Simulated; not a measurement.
# SnSe2 (P-3m1): phonons and vibrational spectra

Aim: the vibrations of SnSe2 (P-3m1), their spectra, and whether the structure is stable.

Calculated with an electronic-structure code; DFT PBEsol, scalar-relativistic, plane waves, PAW.

Experimental background.

“Temperature Dependent Excitonic Transition Energy and Enhanced Electron-Phonon Coupling in Layered Ternary SnS2-xSex Semiconductors with Fully Tunable Stoichiometry” (2021, pmc:8069899) reports for SnSe2, CdI2-type layered, by HRTEM (CVT-grown single crystal): lattice constant a 3.83 ± 0.02 Å [a from HRTEM images, limited precision; measurement temperature not stated]; lattice constant c 6.12 ± 0.02 Å [measurement temperature not stated].

For SnSe2, H1 hexagonal (CdI2-type, 1T) (commercial single crystal, neon medium, low pressure (value not stated), 300 K), “Unusual pressure-induced periodic lattice distortion in SnSe2” (2018, arxiv:1807.04993) gives, by Raman in diamond anvil cell, 488 nm excitation: Raman mode (Eg, approximate position in the low-pressure spectrum) about 120 cm⁻¹ [Rounded position in the low-pressure spectrum; exact pressure not stated, may not be …]; Raman mode (A1g, approximate position in the low-pressure spectrum) about 190 cm⁻¹ [Rounded position in the low-pressure spectrum; exact pressure not stated, may not be …].

This is a report of a sequence of runs, with most program output left out.

### Step 1. The structure

It takes space group P-3m1 (No. 164, trigonal). Conventional cell: a = 3.811 Å, b = 3.811 Å, c = 6.136 Å, α = 90.00°, β = 90.00°, γ = 120.00°. Nearest to Sn lie 6 Se at 2.68 Å. Nearest to Se lie 3 Sn at 2.68 Å. Farther neighbours and most contacts between anions are not listed.

### Step 2. Relaxation, k-mesh 9×9×4

Harmonic phonons are second derivatives at a point where the forces vanish, and they are wanted at zero stress, so atoms and cell are relaxed first.

input.yaml reads:

```yaml
crystal:
  lattice:
    - [3.811, 0.0, 0.0]
    - [-1.9055, 3.3004228138, 0.0]
    - [0.0, 0.0, 6.136]
  atoms:
    - { symbol: Sn, position: [0.0, 0.0, 0.0] }
    - { symbol: Se, position: [0.3333333333, 0.6666666667, 0.249] }
    - { symbol: Se, position: [0.6666666667, 0.3333333333, 0.751] }
kpoints:
  mp_grid: { grid: [9, 9, 4] }
hamiltonian:
  xc: pbesol
scf:
  occupations: { method: gaussian, width: 0.02 }
output:
  forces: true
  stress: true
  eigenvalues: true
  write_density: true
  write_potential: true
  elf: true
  volumetric_format: npy
relax:
  adjacent_minimum: "off"
  f_tol: 0.005
  max_steps: 80
  cell: { stress_tol: 0.05 }
```

Command:

```bash
$ dft run input.yaml --threads 4 --pin off --max-ram 14336MiB --backend cpu --events-out ev --progress --plain --runs-dir out
```

Run time: 8.5 s. Hardware: 4 threads of Arm Neoverse V1, shared host; peak memory 0.45 GiB.

Step by step:

```csv
step,energy less that of the first step (eV),largest force component (eV/Å),pressure (GPa),volume (Å³)
1,0.0000,0.6035,2.50,77.18
2,0.1334,1.0822,-2.98,76.25
3,-0.0356,0.0796,-0.33,77.46
4,-0.0363,0.0002,0.00,77.57
5*,-0.0364,0.0001,-0.01,77.57
```

Relaxation steps marked * repeat the geometry before them on a plane-wave basis chosen anew for their cell, so energy and pressure can jump there. Relaxation step 2 was tried and not accepted.

The run keeps the 12 symmetry operations that it works with, so distortions that break them were not tested.

```csv
"conventional cell, symmetrised",before,after,change
a (Å),3.811,3.819,+0.2 %
b (Å),3.811,3.819,+0.2 %
c (Å),6.136,6.141,+0.1 %
volume (Å³/atom),25.73,25.86,+0.5 %
```

The atoms that moved most (Å, as changes of fractional coordinates times the final cell):

```csv
atom,dx,dy,dz,length
Se3,0.000,0.000,-0.057,0.057
Se2,0.000,0.000,0.057,0.057
```

Final coordinates:

```xyz
3
Lattice="3.8192 0.0000 0.0000 -1.9096 3.3075 0.0000 0.0000 0.0000 6.1409" Properties=species:S:1:pos:R:3 pbc="T T T"
Sn    0.0000    0.0000    0.0000
Se    0.0000    2.2050    1.5862
Se    1.9096    1.1025    4.5547
```

Numbers from this step:

```
pressure           : -0.007198 GPa
gap on the k-mesh  : 0.5986 eV
volume per atom    : 25.86 Å³
direct gap on mesh : 0.9729 eV
```

Electrostatic potential energy in the ac plane at fractional y = 0.000, with atoms of Sn within 0.2 Å of it. With pseudopotentials it is smooth inside the atoms' cores, unlike the true potential.

Ten even steps from '0' (-10 eV) to '9' (25 eV), each cell a mean:
```
99203555542059
63013555543014
00134555554200
22345554555432
44555544455554
55555544455555
66665544455666
66666555556666
66666665666666
66666666666666
66666666666666
66666666666666
66666666666666
66666555556666
66665554555666
55555544455555
55555544455555
23445544555443
00134555554310
31014555553102
98103555542049
99302455541069
```
Columns run along a (3.8 Å; values clipped at the 3rd and 97th percentile), rows up along c (6.1 Å). Atoms in or near the plane, at fractional coordinates: Sn at (0.00, 0.00).

ELF in the ac plane at fractional y = 0.000, with atoms of Sn within 0.2 Å of it. It is the smooth field of the valence electrons, not physical close to the nuclei.

Values, 22 rows by 14 columns, each cell a mean:
```
0.01 0.03 0.16 0.27 0.26 0.25 0.19 0.17 0.21 0.26 0.26 0.26 0.11 0.02
0.08 0.13 0.24 0.27 0.30 0.34 0.32 0.30 0.32 0.33 0.29 0.27 0.21 0.12
0.25 0.26 0.27 0.30 0.40 0.48 0.50 0.50 0.50 0.46 0.37 0.29 0.27 0.26
0.25 0.25 0.28 0.37 0.50 0.60 0.62 0.62 0.62 0.57 0.47 0.34 0.26 0.25
0.21 0.22 0.28 0.40 0.55 0.65 0.67 0.67 0.67 0.62 0.51 0.35 0.25 0.22
0.12 0.13 0.21 0.36 0.55 0.66 0.70 0.71 0.69 0.64 0.50 0.31 0.17 0.13
0.06 0.07 0.14 0.31 0.52 0.66 0.70 0.71 0.70 0.62 0.46 0.25 0.11 0.07
0.03 0.04 0.09 0.23 0.43 0.60 0.66 0.68 0.65 0.55 0.37 0.18 0.06 0.03
0.01 0.02 0.05 0.13 0.27 0.41 0.48 0.51 0.47 0.37 0.23 0.10 0.04 0.02
0.01 0.01 0.03 0.06 0.11 0.16 0.20 0.21 0.19 0.14 0.09 0.05 0.02 0.01
0.01 0.01 0.02 0.03 0.04 0.06 0.07 0.07 0.07 0.05 0.04 0.02 0.01 0.01
0.01 0.01 0.02 0.04 0.07 0.10 0.12 0.13 0.12 0.09 0.06 0.03 0.02 0.01
0.01 0.02 0.04 0.11 0.22 0.34 0.41 0.43 0.40 0.30 0.19 0.09 0.03 0.02
0.02 0.03 0.08 0.20 0.40 0.56 0.63 0.65 0.62 0.52 0.34 0.16 0.06 0.03
0.04 0.06 0.13 0.29 0.50 0.65 0.70 0.71 0.69 0.61 0.44 0.23 0.09 0.05
0.10 0.12 0.19 0.35 0.54 0.67 0.70 0.71 0.70 0.64 0.49 0.30 0.16 0.11
0.19 0.20 0.26 0.39 0.55 0.66 0.68 0.69 0.68 0.63 0.51 0.34 0.23 0.19
0.24 0.25 0.28 0.38 0.52 0.61 0.64 0.64 0.63 0.59 0.48 0.35 0.26 0.24
0.27 0.27 0.27 0.32 0.44 0.52 0.54 0.55 0.54 0.50 0.40 0.30 0.27 0.27
0.14 0.18 0.26 0.28 0.33 0.38 0.37 0.37 0.38 0.37 0.31 0.27 0.24 0.17
0.01 0.04 0.18 0.27 0.27 0.26 0.22 0.19 0.23 0.27 0.27 0.26 0.13 0.03
0.00 0.01 0.13 0.27 0.25 0.22 0.16 0.13 0.17 0.24 0.26 0.24 0.07 0.01
```
Columns run along a (3.8 Å), rows up along c (6.1 Å). Atoms in or near the plane, at fractional coordinates: Sn at (0.00, 0.00).

Valence density in the ac plane at fractional y = 0.000, with atoms of Sn within 0.2 Å of it. It is the smooth field of the valence electrons, not physical close to the nuclei.

Ten steps, logarithmic in the rise over the least value, from '_' (0 e/Å³) to '@' (15 e/Å³), each cell a mean:
```
@@%%**==::..........::==##%%
##**++--::..........::--++##
====--::::..........::::--==
::::::....::::::::::....::::
..........::::::::::........
____......::::::::::....____
______......::::::....______
________............________
____________......__________
____________________________
____________________________
____________________________
____________......__________
__________..........________
________....::::::....______
______....::::::::......____
..........::::::::::........
::::......::::::::::......::
==--::::::..........::::----
****==--::..........::--++**
@@%%**--::..........::==**%%
@@@@**==::..........::++##@@
```
Columns run along a (3.8 Å), rows up along c (6.1 Å). Atoms in or near the plane, at fractional coordinates: Sn at (0.00, 0.00).

In this step the volume went from 25.73 to 25.86 Å³/atom.

### Step 3. Relaxation, k-mesh 12×12×6

The relaxation is repeated from its end, on the mesh and smearing that suit the cell and gap now reached.

input.yaml, the sections that differ from step 2:

```yaml
crystal:
  lattice:
    - [3.8191757802, 0.0, 0.0]
    - [-1.9095878901, 3.3075032472, 0.0]
    - [0.0, 0.0, 6.1409008998]
  atoms:
    - { symbol: Sn, position: [0.0, 0.0, 0.0] }
    - { symbol: Se, position: [0.3333333333, 0.6666666667, 0.2583078385] }
    - { symbol: Se, position: [0.6666666667, 0.3333333333, 0.7416921615] }
kpoints:
  mp_grid: { grid: [12, 12, 6] }
output:
  forces: true
  stress: true
  eigenvalues: true
# hamiltonian, scf, relax: as in step 2
```

It took 6.9 s on 4 threads; peak memory 0.51 GiB.

Little changed from the start: no atom moved by 0.005 Å and no cell edge by 0.1 %.

Numbers from this step:

```
pressure           : -0.005103 GPa
gap on the k-mesh  : 0.4767 eV
direct gap on mesh : 0.9731 eV
```

In this step the volume went from 25.86 to 25.86 Å³/atom.

### Step 4. Tight relaxation

Phonons need a cell at rest on their own settings, so the relaxation is repeated with tight tolerances on forces and stress on the k mesh and occupations of the first response run.

Changes to input.yaml since step 3:

```diff
@@ -14,3 +14,3 @@
 scf:
-  occupations: { method: gaussian, width: 0.02 }
+  occupations: { method: fixed }
 output:
@@ -21,4 +21,4 @@
   adjacent_minimum: "off"
-  f_tol: 0.005
-  max_steps: 80
-  cell: { stress_tol: 0.05 }
+  f_tol: 0.001
+  max_steps: 60
+  cell: { stress_tol: 0.01 }
```

Run time: 18 s. Hardware: 4 threads; peak memory 0.51 GiB; 68 s of CPU time.

Step by step:

```csv
step,energy less that of the first step (eV),largest force component (eV/Å),pressure (GPa),volume (Å³)
1,0.0000,0.0020,-0.01,77.57
2,0.0000,0.0022,0.02,77.62
3,0.0000,0.0044,0.00,77.69
4,0.0000,0.0015,-0.01,77.75
5,0.0000,0.0002,0.00,77.72
6*,0.0000,0.0002,0.00,77.72
```

Relaxation steps marked * repeat the geometry before them on a plane-wave basis chosen anew for their cell, so energy and pressure can jump there.

The run keeps the 12 symmetry operations that it works with, so distortions that break them were not tested.

```csv
"conventional cell, symmetrised",before,after,change
a (Å),3.819,3.818,-0.0 %
b (Å),3.819,3.818,-0.0 %
c (Å),6.141,6.157,+0.3 %
volume (Å³/atom),25.86,25.91,+0.2 %
```

The relaxed structure:

```cif
data_structure
_symmetry_space_group_name_H-M 'P 1'
_symmetry_Int_Tables_number 1
_cell_length_a 3.8178
_cell_length_b 3.8178
_cell_length_c 6.1571
_cell_angle_alpha 90.000
_cell_angle_beta 90.000
_cell_angle_gamma 120.000
_cell_volume 77.72
loop_
_atom_site_label
_atom_site_type_symbol
_atom_site_fract_x
_atom_site_fract_y
_atom_site_fract_z
_atom_site_occupancy
Sn1 Sn 0.00000 0.00000 0.00000 1
Se2 Se 0.33333 0.66667 0.25769 1
Se3 Se 0.66667 0.33333 0.74231 1
```

This step gave:

```
pressure           : 5.23e-4 GPa
gap on the k-mesh  : 0.4954 eV
volume per atom    : 25.91 Å³
direct gap on mesh : 0.9977 eV
```

The largest force component left is 0.22 meV/Å and the pressure is 0.001 GPa, within the tolerances set. The cell now holds 25.91 Å³/atom.

### Step 5. Linear response at the zone centre

The zone centre is the only wavevector solved here; it holds the modes that light can see, as far as symmetry allows. No field response is asked.

input.yaml, the sections that differ from step 4:

```yaml
crystal:
  lattice:
    - [3.8177723312, 0.0, 0.0]
    - [-1.9088861656, 3.3062878247, 0.0]
    - [0.0, 0.0, 6.157147719]
  atoms:
    - { symbol: Sn, position: [0.0, 0.0, 0.0] }
    - { symbol: Se, position: [0.3333333333, 0.6666666667, 0.2576854364] }
    - { symbol: Se, position: [0.6666666667, 0.3333333333, 0.7423145636] }
output:
  eigenvalues: true
phonons:
  method: dfpt
# kpoints, hamiltonian, scf: as in step 4
# relax: removed
```

It took 64 s on 4 threads; peak memory 1.8 GiB.

This step gave:

```yaml
sum_rule_residual_before_enforcement: 1.68e-4 eV/Å²
point_group: -3m
highest_optical_mode_at_the_zone_centre_no_lo_to_term: 243.9 cm⁻¹
lowest_optical_zone_centre_mode: 118.6 cm⁻¹
```

Without the LO-TO term. Patterns of degenerate modes are one choice out of their space. The modes at Γ (shares of kinetic energy by element, %):

```csv
mode,frequency (cm⁻¹),symmetry,Sn %,Se %
1,0.0,acoustic,43,57
2,0.0,acoustic,43,57
3,0.0,acoustic,43,57
4,118.6,Eg,0,100
5,118.6,Eg,0,100
6,144.1,Eu,57,43
7,144.1,Eu,57,43
8,179.9,A1g,0,100
9,243.9,A2u,57,43
```

Displacements in mode 4 (118.6 cm⁻¹), the largest set to 1:
```
Sn1  0.00  0.00  0.00
Se2 -0.55  1.00  0.00
Se3  0.55 -1.00  0.00
```

Displacements in mode 6 (144.1 cm⁻¹), the largest set to 1:
```
Sn1  0.00  1.00  0.00
Se2  0.00 -0.75  0.00
Se3  0.00 -0.75  0.00
```

Before it was imposed, the acoustic sum rule was missed by 1.7e-4 eV/Å². Small misses are needed for a sound result but don't prove that mesh and cutoff are converged. The lowest optical mode is real, 119 cm⁻¹.

### Step 6. Summary of results

```
space group after relaxation (within 0.01 Å)            : P-3m1
volume per atom                                         : 25.9 Å³
gap on the k-mesh                                       : 0.495 eV
highest optical mode at the zone centre (no LO-TO term) : 244 cm⁻¹
lowest optical zone-centre mode                         : 119 cm⁻¹
imaginary modes at Γ (the only wavevector solved)       : none
```

What this shows: The structure is stable against zone-centre distortions, since no mode there is imaginary; other wavevectors were not solved, so zone-boundary instabilities are untested. Without the field, the optical modes at Γ span 119 to 244 cm⁻¹. No dispersion was computed. Spin-orbit coupling is left out, which can matter for the heavy elements here. These are harmonic frequencies at zero temperature: anharmonic shifts, linewidths and thermal expansion are left out.

Comparison with the measured values:

```
                                        quantity  measured     PBEsol, PAW
                          lattice constant a (Å)      3.83  3.818 (-0.3 %)
                          lattice constant c (Å)      6.12  6.157 (+0.6 %)
Raman mode, Eg, approximate position in … (cm⁻¹)       120    119 (-1.2 %)
  Raman mode, A1g, approximate position … (cm⁻¹)       190    180 (-5.3 %)
```

Measured values from pmc:8069899 (2021) and arxiv:1807.04993 (2018).

How well it matches: The lattice constant a is off by -0.3 %: good agreement. The lattice constant c is off by +0.6 %: good agreement. The Raman mode is off by -1.2 %: good agreement. The Raman mode is off by -5.3 %: fair agreement. The grades are ours: good and fair within 0.7 and 1.5 % for the lattice constant a, 0.8 and 2 % for the lattice constant c and 3 and 7 % for the Raman mode. For lattice constants and Raman mode the calculation has a static lattice, without zero-point motion or thermal expansion (measured at up to 300 K).

[Logs are printed without paths, hosts, clocks, repeated set-up lines and the standing remarks that a program may print on its own settings, such as how far it seeks lower states.]

[Hosts, paths, dates, database ids (printed as entryN), source tags and the programs' standing remarks are cut or masked in the printed files.]
